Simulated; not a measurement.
# Calculated records

## Effective band structure of HgCu2SnSe4

Symmetry: I-42m, No. 121, tetragonal system. Conventional cell: a = 5.829 Å, b = 5.829 Å, c = 11.418 Å, α = 90.00°, β = 90.00°, γ = 90.00°. Hg has 4 Se at 2.66 Å nearest. Nearest to Sn lie 4 Se at 2.54 Å. Se has 2 Cu at 2.43 Å and 1 Sn at 2.54 Å and 1 Hg at 2.66 Å nearest. Nearest to Cu lie 4 Se at 2.43 Å. Farther neighbours and most contacts between anions are not listed.

```
method                                                                                                  : DFT, LDA, plane-wave PAW, default files, scalar-relativistic
program                                                                                                 : unnamed code
settings                                                                                                : cutoff 420 eV, 6×6×6 k-mesh, Fermi-Dirac occupations, smearing width 0.02 eV, photon energies (21.2, 150, 600, 1486.7, 5414.7) eV, gaussian fwhm 0.35 eV, lorentzian fwhm at zero 0.1 eV, lorentzian slope 0.03 eV per eV, sample temperature 300 K, light unpolarised, analyser angle 60 deg from the beam (unpolarised) or the polarisation (linear), emission gaussian fwhm 0.8 eV, DOS k mesh 10×10×10, DOS method tetrahedron, spectral half width 0.1 eV, supercell matrix ([1, -2, 0], [1, 0, -2], [0, 1, 1]), paw
cost                                                                                                    : 1 run, 58 s in all on 4 threads of Intel Xeon Platinum 8488C (Sapphire Rapids), shared host (the runs of this entry)
notes                                                                                                   : Spin–orbit coupling is left out, which matters for the heavy atoms here.
least gap of the main run, on its meshes and path                                                       : under 0.05 eV or none
weight of the stored levels near the edges (6 eV each way at most) held by levels of under half a state : 70 %, in 25.8 levels a point
strongest listed peak within 13 eV of the zero, at 1486.7 eV                                            : 7.0 eV binding, mostly Hg 5d
strongest listed peak within 13 eV of the zero, at 21.2 eV                                              : 7.0 eV binding, mostly Hg 5d
Hg 5d centre of the filled part                                                                         : -6.81 eV (10.0 states an atom)
```

In HgCu2SnSe4, 2 % of the unfolded weight of the stored levels near the edges (6 eV each way at most) lies in levels of weight 0.8 or more, which follow one band of the small cell, and 70 % in levels under 0.5; close or degenerate levels can share a band's weight without a visible splitting, and the cell has no clear gap on its mesh. At 21.2 eV the valence spectrum has its highest listed peaks within 10.8 eV at 0.7 eV (Se 4p), 1.9 eV (Cu 3d), 3.6 eV (Se 4p) and 7.0 eV (Hg 5d).

[Logs are printed without paths, hosts, clocks, repeated set-up lines and the standing remarks that a program may print on its own settings, such as how far it seeks lower states.]

[Hosts, paths, dates, database ids (printed as entryN), source tags and the programs' standing remarks are cut or masked in the printed files.]

[Maps of the electrostatic potential energy from the program leave out the sawtooth potential of an applied field or a dipole correction, so their vacuum need not be flat; work functions include it.]
